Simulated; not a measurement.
## Formation energy and levels of the substitutional impurity Sn_C in MgB2C2 (Pnnm)

Wanted: the transition levels of a substitutional impurity in MgB2C2 (Pnnm), from a cell of 80 host atoms with 1 C taken out and 1 Sn put in.

Method: place-levels on PBEsol runs: charge-transition levels and formation energies with image-charge correction and potential alignment at the atomic sites.

### Step 1. The structure

The cell holds 80 atoms: 16 Mg, 32 B, 31 C and 1 Sn. Its edges and angles: a = 8.529 Å, b = 8.529 Å, c = 11.064 Å, α = 90.0°, β = 90.0°, γ = 65.6°. It derives from MgB2C2 (space group Pnnm). Nearest the centre at fractional (0.497, 0.282, 0.625): Sn55 at 0.00 Å, B45 at 1.57 Å, B72 at 1.59 Å, B52 at 1.59 Å, Mg64 at 2.33 Å, Mg44 at 2.33 Å, Mg42 at 2.39 Å, C78 at 2.72 Å.

Coordinates:

```xyz
80
Lattice="4.6170 7.1710 0.0000 -4.6170 7.1710 0.0000 0.0000 0.0000 11.0636" Properties=species:S:1:pos:R:3 pbc="T T T"
Mg   -2.3085    3.5855    1.3829
Mg    2.3085    3.5855    1.3829
Mg    0.0000    0.0000    0.0000
Mg    0.0000    7.1710    0.0000
B    -0.5350    5.2320    1.3829
B    -0.5350   12.4030    1.3829
B     0.5350    1.9390    1.3829
B     0.5350    9.1100    1.3829
B    -1.7735    8.8175    0.0000
B     2.8435    8.8175    0.0000
B    -2.8435    5.5245    0.0000
B     1.7735    5.5245    0.0000
C    -0.9958    1.5835    1.3829
C    -0.9958    8.7545    1.3829
C     0.9958    5.5875    1.3829
C     0.9958   12.7585    1.3829
C    -1.3128    5.1690    0.0000
C     3.3043    5.1690    0.0000
C    -3.3043    9.1730    0.0000
C     1.3128    9.1730    0.0000
Mg   -2.3085    3.5855    4.1488
Mg    2.3085    3.5855    4.1488
Mg    0.0000    0.0000    2.7659
Mg    0.0000    7.1710    2.7659
B    -0.5350    5.2320    4.1488
B    -0.5350   12.4030    4.1488
B     0.5350    1.9390    4.1488
B     0.5350    9.1100    4.1488
B    -1.7735    8.8175    2.7659
B     2.8435    8.8175    2.7659
B    -2.8435    5.5245    2.7659
B     1.7735    5.5245    2.7659
C    -0.9958    1.5835    4.1488
C    -0.9958    8.7545    4.1488
C     0.9958    5.5875    4.1488
C     0.9958   12.7585    4.1488
C    -1.3128    5.1690    2.7659
C     3.3043    5.1690    2.7659
C    -3.3043    9.1730    2.7659
C     1.3128    9.1730    2.7659
Mg   -2.3085    3.5855    6.9147
Mg    2.3085    3.5855    6.9147
Mg    0.0000    0.0000    5.5318
Mg    0.0000    7.1710    5.5318
B    -0.5350    5.2320    6.9147
B    -0.5350   12.4030    6.9147
B     0.5350    1.9390    6.9147
B     0.5350    9.1100    6.9147
B    -1.7735    8.8175    5.5318
B     2.8435    8.8175    5.5318
B    -2.8435    5.5245    5.5318
B     1.7735    5.5245    5.5318
C    -0.9958    1.5835    6.9147
C    -0.9958    8.7545    6.9147
Sn    0.9958    5.5875    6.9147
C     0.9958   12.7585    6.9147
C    -1.3128    5.1690    5.5318
C     3.3043    5.1690    5.5318
C    -3.3043    9.1730    5.5318
C     1.3128    9.1730    5.5318
Mg   -2.3085    3.5855    9.6806
Mg    2.3085    3.5855    9.6806
Mg    0.0000    0.0000    8.2977
Mg    0.0000    7.1710    8.2977
B    -0.5350    5.2320    9.6806
B    -0.5350   12.4030    9.6806
B     0.5350    1.9390    9.6806
B     0.5350    9.1100    9.6806
B    -1.7735    8.8175    8.2977
B     2.8435    8.8175    8.2977
B    -2.8435    5.5245    8.2977
B     1.7735    5.5245    8.2977
C    -0.9958    1.5835    9.6806
C    -0.9958    8.7545    9.6806
C     0.9958    5.5875    9.6806
C     0.9958   12.7585    9.6806
C    -1.3128    5.1690    8.2977
C     3.3043    5.1690    8.2977
C    -3.3043    9.1730    8.2977
C     1.3128    9.1730    8.2977
```

Known beforehand: the electronic dielectric constant, (10.49, 6.47, 9.37), and the static one, (15.98, 10.31, 13.23), computed on the host (DFPT, PBEsol).

The cell's shortest repeat is 8.5 Å.

### Step 2. The runs of each charge state

Levels follow from differences of total energies between charge states, each relaxed by itself.

The atoms start from small random displacements, which break the site symmetry. Forces are taken at one point at (¼, ¼, ¼). The cell holds 1 electron more than the neutral one, with a uniform background that keeps it neutral on the whole. The electron count is odd, so at least one spin is unpaired; this run locks the moment at 1 μB.

One state's input; the others differ in charge, spin, start and seed, and in occupations where the table says so.

Contents of qm1_M1.relax/input.yaml:

```yaml
crystal:
  lattice:
    - [4.61704894, 7.17101119, 0.0]
    - [-4.61704894, 7.17101119, 0.0]
    - [0.0, 0.0, 2.76589616]
  atoms:
    - { symbol: Mg, position: [0.0, 0.5, 0.5] }
    - { symbol: Mg, position: [0.5, 0.0, 0.5] }
    - { symbol: Mg, position: [0.0, 0.0, 0.0] }
    - { symbol: Mg, position: [0.5, 0.5, 0.0] }
    - { symbol: B, position: [0.30686491, 0.42274144, 0.5] }
    - { symbol: B, position: [0.80686491, 0.92274144, 0.5] }
    - { symbol: B, position: [0.19313509, 0.07725856, 0.5] }
    - { symbol: B, position: [0.69313509, 0.57725856, 0.5] }
    - { symbol: B, position: [0.42274144, 0.80686491, 0.0] }
    - { symbol: B, position: [0.92274144, 0.30686491, 0.0] }
    - { symbol: B, position: [0.07725856, 0.69313509, 0.0] }
    - { symbol: B, position: [0.57725856, 0.19313509, 0.0] }
    - { symbol: C, position: [0.00257364, 0.21824658, 0.5] }
    - { symbol: C, position: [0.50257364, 0.71824658, 0.5] }
    - { symbol: C, position: [0.49742636, 0.28175342, 0.5] }
    - { symbol: C, position: [0.99742636, 0.78175342, 0.5] }
    - { symbol: C, position: [0.21824658, 0.50257364, 0.0] }
    - { symbol: C, position: [0.71824658, 0.00257364, 0.0] }
    - { symbol: C, position: [0.28175342, 0.99742636, 0.0] }
    - { symbol: C, position: [0.78175342, 0.49742636, 0.0] }
  supercell: [1, 1, 4]
  defects: [{ substitution: { at: 54, symbol: Sn } }]
total_charge: -1
basis:
  ecutwfc: 420
  xc_grid: 2
hamiltonian:
  xc: pbesol
kpoints:
  mp_grid: { grid: [1, 1, 1], shift: [0.25, 0.25, 0.25] }
magnetization:
  spin_polarized: true
  initial_magnetization: 1
  spin_locking: { lock_magnetization: hard }
scf:
  occupations: { method: fixed }
  max_iter: 80
output:
  forces: true
  charged_corrections:
    epsilon: [10.49, 6.47, 9.37]
    static_epsilon: [15.98, 10.31, 13.23]
relax:
  f_tol: 0.02
  max_steps: 80
  random_displacement: { seed: 2794 }
checkpoint:
  write: "../qm1_M1.relax.run"
  compress: false
  write_wavefunctions: true
  write_every: 100000
```

Started as:

```console
$ dft run input.yaml --threads 2 --pin off --max-ram 3768MiB --backend cpu --events-out ev --progress --plain --runs-dir out
```

The run of this state that the levels use, under PBEsol:

Contents of qm1_M1.point/input.yaml:

```yaml
crystal:
  checkpoint: "../qm1_M1.relax.run"
  host: checkpoint
total_charge: -1
basis:
  ecutwfc: 420
  xc_grid: 2
hamiltonian:
  xc: pbesol
kpoints:
  mp_grid: { grid: [1, 1, 1], shift: [0.25, 0.25, 0.25] }
magnetization:
  spin_polarized: true
  initial_magnetization: 1
  spin_locking: { lock_magnetization: hard }
scf:
  occupations: { method: fixed }
  max_iter: 80
output:
  forces: true
  eigenvalues: true
  charged_corrections:
    epsilon: [10.49, 6.47, 9.37]
    static_epsilon: [15.98, 10.31, 13.23]
    defect_position: [0.497092, 0.282568, 0.625]
  eigenstates: { localisation: true }
  populations: true
  efg: {}
  band_densities: [{ bands: [v1, v1] }, { bands: [c1, c1] }]
  write_density: true
  write_potential: true
  volumetric_format: npy
checkpoint:
  read: "../qm1_M1.relax.run"
  write: "../qm1_M1.point.run"
  compress: false
  write_wavefunctions: false
  write_every: 100000
```

Relaxations under PBEsol at one point at (¼, ¼, ¼); times on 2 threads of Arm Neoverse V1, shared host:

```
charge  moment (μB)  occupations    outcome  steps  largest displacement against the far atoms (Å)     time
    −1            1        fixed  converged     14                                            1.20  7.7 min
     0            0        fixed  converged     15                                            1.24  3.8 min
    +1            1        fixed  converged     15                                            1.29  8.7 min
```

Single points under PBEsol at one point at (¼, ¼, ¼); times on 2 threads of Arm Neoverse V1, shared host:

```
charge  moment (μB)  occupations    outcome  time
    −1            1        fixed  converged  54 s
     0            0        fixed  converged  20 s
    +1            1        fixed  converged  51 s
```

Distances (Å) from Sn55 to the nearest atoms after relaxation with PBEsol:

```csv
charge,moment (μB),1.,2.,3.,4.,5.,6.
−1,1,B 2.09,B 2.11,B 2.42,Mg 2.60,Mg 2.62,B 2.63
0,0,B 2.09,B 2.12,B 2.46,Mg 2.59,B 2.62,Mg 2.62
+1,1,B 2.14,B 2.16,B 2.49,B 2.57,Mg 2.64,Mg 2.65
```

### Step 3. Levels against the band edges, PBEsol

A charged cell interacts with its images and the background, and its potential has another zero than the host's. place-levels removes the first by a point-charge model, screened by the static dielectric constant since the ions have relaxed around the charge, and the second by comparing potentials at atoms far from the defect.

The host is a run of the defect-free crystal in the same cutoffs, grids and k-points, so that basis and sampling errors cancel in part in the differences. Chemical potentials are energies per atom of C (diamond) and Sn (alpha-Sn (diamond)), run with the same functional and cutoff. Carbon is taken as diamond, which semilocal functionals can put about 0.1 eV an atom over graphite.

Contents of levels.point.yaml:

```yaml
host:
  run: host.point.run
states: [qm1_M1.point.run, q0.point.run, qp1_M1.point.run]
geometry_from:
  qm1_M1.point.run: qm1_M1.relax.run
  q0.point.run: q0.relax.run
  qp1_M1.point.run: qp1_M1.relax.run
  host.point.run: host.relax.run
chemical_potentials:
  C:
    energy: -246.667945
    dataset: <sha256 of the dataset>
  Sn:
    energy: -5949.752393
    dataset: "<sha256 of the dataset>"
```

Started as:

```console
$ dft place-levels levels.point.yaml -- --threads 2 --pin off --max-ram 3768MiB
```

Numbers of over 12 decimals in the logs are rounded to 6 here.

What it wrote:

```text
[... repeated set-up lines and file paths are left out, and long positions are rounded to six places ...]
(+1/0) 0.072 eV above the valence edge, 1.152 eV under the conduction edge
(0/-1) 1.211 eV above the valence edge, 0.014 eV under the conduction edge
formation energy of charge +1: +6.642 eV with the Fermi level at the valence edge
formation energy of charge 0: +6.714 eV with the Fermi level at the valence edge
formation energy of charge -1: +7.925 eV with the Fermi level at the valence edge
  edges by pbesol of host.levels_from (<dir>), its mesh sampled to repeats of 9.23 Å (the valence edge +0.209 eV and the conduction edge -0.060 eV from those of the host's own run), gap 1.224 eV; the host is sampled to repeats of 9.23 Å
  the defect's cells are sampled to repeats of 9.23 Å, like sampling
  charge +1: -49088.1722 eV with its correction of +0.587 eV, at epsilon [15.98, 10.31, 13.23], aligned at sites: +0.4168 eV, mean over 43 atomic sites at or beyond 4.26 Å from the host's site at [0.5004, 0.2823, 0.6250] by the defect at [0.4971, 0.2826, [...]
  charge 0: +0.000 eV for its dipole among its images, +0.135 omitted
  charge -1: -49070.5922 eV with its correction of -0.318 eV, at epsilon [15.98, 10.31, 13.23], aligned at sites: +0.4891 eV, mean over 43 atomic sites at or beyond 4.26 Å from the host's site at [0.5004, 0.2823, 0.6250] by the defect at [0.4971, 0.2826, [...]
  of states[2] (qp1_M1.point.run): how wide its charge is, is not read beside other atoms or cores, and a band state would take no correction. [...]
  of states[1] (q0.point.run): the far atoms show a dipole or second moment of the defect's charge, for which the correction takes or leaves out 0.135 eV: further moments aren't read, and the relaxed atoms' own pattern can pass for one, so compare a larger [...]
  of states[0] (qm1_M1.point.run): how wide its charge is, is not read beside other atoms or cores, and a band state would take no correction. [...]
Finding the band edges on the unit cell
scf.lower_state_search is light: the run mostly follows only what its SCF or, in some runs, a test of equal spin channels shows. [...]
Engine: dft, aarch64-unknown-linux-gnu
Pseudopotentials: kind: paw
Pseudopotential: Mg, paw, valence charge 10, recommended cutoff 420 eV (normal), Mg.paw, content sha256 <sha256 of the dataset>
Pseudopotential: B, paw, valence charge 3, recommended cutoff 420 eV (normal), B.paw, content sha256 <sha256 of the dataset>
Pseudopotential: C, paw, valence charge 4, recommended cutoff 420 eV (normal), C.paw, content sha256 <sha256 of the dataset>
Functional definition: PBEsol
  name "PBEsol"
  cite "Perdew et al., Phys. Rev. Lett. 100, 136406 (2008) doi:10.1103/PhysRevLett.100.136406"
  cite "Perdew, Burke & Ernzerhof, Phys. Rev. Lett. 77, 3865 (1996) doi:10.1103/PhysRevLett.77.3865"
  parent pbesol
  exchange = pbesol_x
  correlation = pbesol_c
Crystal: 20 atoms, lattice volume = 183.152 Å³
Basis set: ecut = 420 eV, 3581 PW (Γ), exchange–correlation on 120×120×40 points (8 copies of the dense FFT grid, shifted against one another)
Bands: 68, of which v1, the nominal top of the filled ones, is band 48 counted from 1 (47 counted from 0)
Symmetry: 8 space group operations
Space group: P21/c (ITA 14), of the structure as read, at distance tolerance 5.7e-5 Å
k-points: 4
Non-local potential: Mg, projectors of the file, l = 0: 3, l = 1: 2, l = 2: 1
Non-local potential: B, projectors of the file, l = 0: 2, l = 1: 2, l = 2: 1
Non-local potential: C, projectors of the file, l = 0: 2, l = 1: 2, l = 2: 1
PAW form: soft (Blöchl's): semilocal exchange-correlation on the pseudo side does not see the compensation charge
PAW frozen core: Mg, regenerated for the run's functional, and the local potential with it (the file was generated under x = pbe(κ = 0.804, μ = 0.219515), c = pbe(β = 0.066725))
PAW frozen core: B, regenerated for the run's functional, and the local potential with it (the file was generated under x = pbe(κ = 0.804, μ = 0.219515), c = pbe(β = 0.066725))
PAW frozen core: C, regenerated for the run's functional, and the local potential with it (the file was generated under x = pbe(κ = 0.804, μ = 0.219515), c = pbe(β = 0.066725))
PAW one-centre angular grid: Mg, 110 points (default); XC on 64 Gauss nodes
PAW one-centre angular grid: B, 110 points (default); XC on 64 Gauss nodes
PAW one-centre angular grid: C, 110 points (default); XC on 64 Gauss nodes
Initial density: superposition of atomic densities (neutral atoms: chi_scale 0, normalization atom), corrected by the library's trained network
Initial wavefunctions: pseudopotential atomic-orbital guess
Functional: x = pbesol(κ = 0.804, μ = 0.123457), c = pbesol(β = 0.046)
SCF iter   1: F=—  HF=-10845.908616 eV  |F-HF|=—  |Δ(HF+E_count)|=         —  Δρ=6.09e-3  dr2=5.59e-2  ethr=1.77e-3  ⟨swp⟩=5.0  Hψ=1005  notcnv=0  defer=69
all-band conjugate gradients solve this SCF's bands
preconditioner: auto → Resta (q_TF=auto, 2.450 Å⁻¹)  ε∞=4.2  [insulator: Δε(μ)=1.503 eV  Ē_g=12.284 eV  n_scr=48 (ndim 8)  ℏωp=22.0 eV  f_vac=0.003  ε∞_Penn≈4.2]
SCF iter   2: F=—  HF=-10845.898473 eV  |F-HF|=—  |Δ(HF+E_count)|=   1.01e-2  Δρ=3.33e-3  dr2=1.74e-2  ethr=5.83e-5  ⟨swp⟩=2.2  Hψ=350  notcnv=0  defer=72
SCF iter   3: F=—  HF=-10845.895336 eV  |F-HF|=—  |Δ(HF+E_count)|=   3.14e-3  Δρ=5.62e-4  dr2=4.96e-4  ethr=1.81e-5  ⟨swp⟩=2.0  Hψ=322  notcnv=0  defer=72
SCF iter   4: F=—  HF=-10845.895264 eV  |F-HF|=—  |Δ(HF+E_count)|=   7.17e-5  Δρ=1.57e-4  dr2=3.29e-5  ethr=5.16e-7  ⟨swp⟩=2.0  Hψ=342  notcnv=0  defer=63
SCF iter   5: F=—  HF=-10845.895219 eV  |F-HF|=—  |Δ(HF+E_count)|=   4.52e-5  Δρ=3.49e-5  dr2=2.04e-6  ethr=3.42e-8  ⟨swp⟩=2.5  Hψ=441  notcnv=0  defer=58
SCF iter   6: F=—  HF=-10845.895219 eV  |F-HF|=—  |Δ(HF+E_count)|=   4.68e-7  Δρ=1.05e-5  dr2=2.19e-7  ethr=2.13e-9  ⟨swp⟩=2.0  Hψ=399  notcnv=0  defer=58
SCF iter   7: F=-10845.895220 eV  HF=-10845.895220 eV  |F-HF|=3.90e-9  |Δ(HF+E_count)|=   1.47e-7  Δρ=2.62e-6  dr2=1.43e-8  ethr=1.04e-10  ⟨swp⟩=12.8  Hψ=1316  notcnv=0
SCF 1 converged in 7 iterations: F = -10845.895220 eV  dr2 = 1.43e-8
  greatest PAW one-centre occupation: 1.000 electrons in one spin orbital (limit 2), on the Mg atom at site 3 (counted from 0), in its partial waves of l = 0
NSCF: frozen V_eff on 68 k-points
NSCF: frozen V_eff on 68 k-points
[...]
SCF converged after 7 iterations
Free energy (F): -10845.895220 eV
Harris-Foulkes:  -10845.895220 eV  (|F-HF|=3.90e-9)
Internal energy: -10845.895220 eV  (E = F + TS)
E sigma→0 (E₀):  -10845.895220 eV
Fermi energy:    7.939600 eV
--- Per-component energies (eV) ---
  E_band       = -1215.940096
  E_kinetic    = 1425.085364
  E_local      = -7542.428954  (includes V_loc(G=0)·N_el)
  E_nonlocal   = 692.428452
  E_hartree    = 2661.946582
  E_xc         = -759.420238
  E_vxc        = -937.755772  (∫ρ·V_xc dr)
  E_paw        = -2488.516811  (= ΣΔE_a)
  E_vpaw       = -177.164904  (= ΣTr[D̂ρ^β])
  E_aug_tail   = 0.000029  (compensation charges beyond the density's cutoff)
  E_ewald      = -4835.511584
  E_core_change = 0.521941  (= ΣΔE_core)
  E_smearing   = -0.000000  (= −TS)
  E_closure    = 0.000000  (closes the sum)
  Σ components = -10845.895220   (vs F -10845.895220, Δ=0.00e0)
  [band-id]    e_kinetic+e_local+e_nonlocal+2·e_hartree+e_vxc+e_vpaw+e_augmentation_tail = -1215.942621   (vs E_band -1215.940096, Δ=-2.52e-3)
--- Band table (eV) ---
  k-point 0: bands = ["-66.7866", "-66.7866", "-66.7866", "-66.7866", [... 60 left out ...] "16.5349", "16.5468", "16.6599", "16.7680"]
  k-point 1: bands = ["-66.7817", "-66.7817", "-66.7817", "-66.7817", [... 60 left out ...] "16.9754", "17.1280", "17.1280", "17.3677"]
  [... further k-points left out ...]
  band table: 68 of 68 bands, residual norms ≤ 1.0e-3 eV; checked for missing levels (by up to 7 random probe vectors, on a GPU possibly others besides, in at most 1 round, or by a solve in the whole basis): settled at every k-point
Analysis tables were printed to stdout; those that stand in <dir> are files there too
```

Wall time 1.9 min (2 threads of Arm Neoverse V1, shared host).

Levels between the charges placed, in eV above the valence top:

```
        gap (eV)  (+1/0)  (0/−1)
PBEsol      1.22    0.07    1.21
```

Corrections by state:

| charge | moment (μB) | image terms and alignment (eV) | band filling (eV) | ε used | over the lowest of its charge, as the program ranks them, band filling apart (eV) |
| --- | --- | --- | --- | --- | --- |
| +1 | 1.0 | 0.587 | - | principal values (10.31, 13.23, 15.98) | 0.000 |
| 0 | 0.0 | 0.000 | - | - | 0.000 |
| −1 | 1.0 | -0.318 | - | principal values (10.31, 13.23, 15.98) | 0.000 |

From the program's caveats on the states, each cut to its opening words:

- charge +1 (1 μB), −1 (1 μB): how wide its charge is, is not read beside other atoms or cores, and a band state would take no correction
- charge +1 (1 μB): the far atoms show a dipole or second moment of the defect's charge, for which the correction takes or leaves out 0.051 eV: further moments aren't read, and [...]
- charge +1 (1 μB): flagged: stability check not made
- charge 0: the far atoms show a dipole or second moment of the defect's charge, for which the correction takes or leaves out 0.135 eV: further moments aren't read, and [...]
- charge −1 (1 μB): the far atoms show a dipole or second moment of the defect's charge, for which the correction takes or leaves out 0.239 eV: further moments aren't read, and [...]

Formation energies (eV), elemental references (Δμ(C) = 0.00 eV, Δμ(Sn) = 0.00 eV):

```
charge  Fermi level at the valence top  at the conduction bottom
    +1                            6.64                      7.87
     0                            6.71                      6.71
    −1                            7.92                      6.70
```

### Step 4. Outcome

- gap of the host: 1.22 eV (PBEsol)
- level (plus 1/0): 0.07 eV above the valence top
- level (0/minus 1): 1.21 eV above the valence top
- lowest of the charges placed, just above the valence top (0.02 eV): +1
- lowest of the charges placed, just below the conduction bottom (0.02 eV): 0
- lowest formation energy at mid-gap of the charges run, elemental references: 6.71 eV

In words: Of the charges placed (−1, 0 and +1), the lowest changes at 0.07 eV (+1/0) above the valence top, in a gap of 1.22 eV. (+1/0) lies nearer to a band edge than the share of the finite-size correction in it (0.59 eV), and that correction holds for a localised charge alone. (+1/0) and (0/−1) lie 0.07 and 0.01 eV from a band edge, less than the doubt on such levels. Charges above +1 were not placed, so these runs say nothing of levels that involve them. States placed: +1 at 1 μB; 0 at 0 μB; −1 at 1 μB. Other spin states or structures, where not listed, weren't placed. At charge −1, 0 and +1 the atom put in ends up to 1.3 Å from its starting place, so the name tells the start alone and the levels can join different sites. Sn is taken at its element; compounds, which aren't counted here, bound the chemical potentials and would shift these formation energies. Limits: one k-point off the zone centre stands for the whole zone; the images are only 8.5 Å apart; PBEsol makes the gap too small and tends to spread out bound carriers; spin–orbit coupling, which can matter with heavy atoms, is left out.

[Logs are printed without paths, hosts, clocks, repeated set-up lines and the standing remarks that a program may print on its own settings, such as how far it seeks lower states.]

[Hosts, paths, dates, database ids (printed as entryN), source tags and the programs' standing remarks are cut or masked in the printed files.]

[Where a table of states has a column of steps, it counts the stored structures, which are thinned; the runs took as many ionic steps or more.]

[A defect's name tells the site on which it was built; relaxed atoms can leave that site.]

[For some hosts the program warned that the k-mesh of the response run may be too coarse for force constants and the static dielectric constant; such warnings are not shown here.]
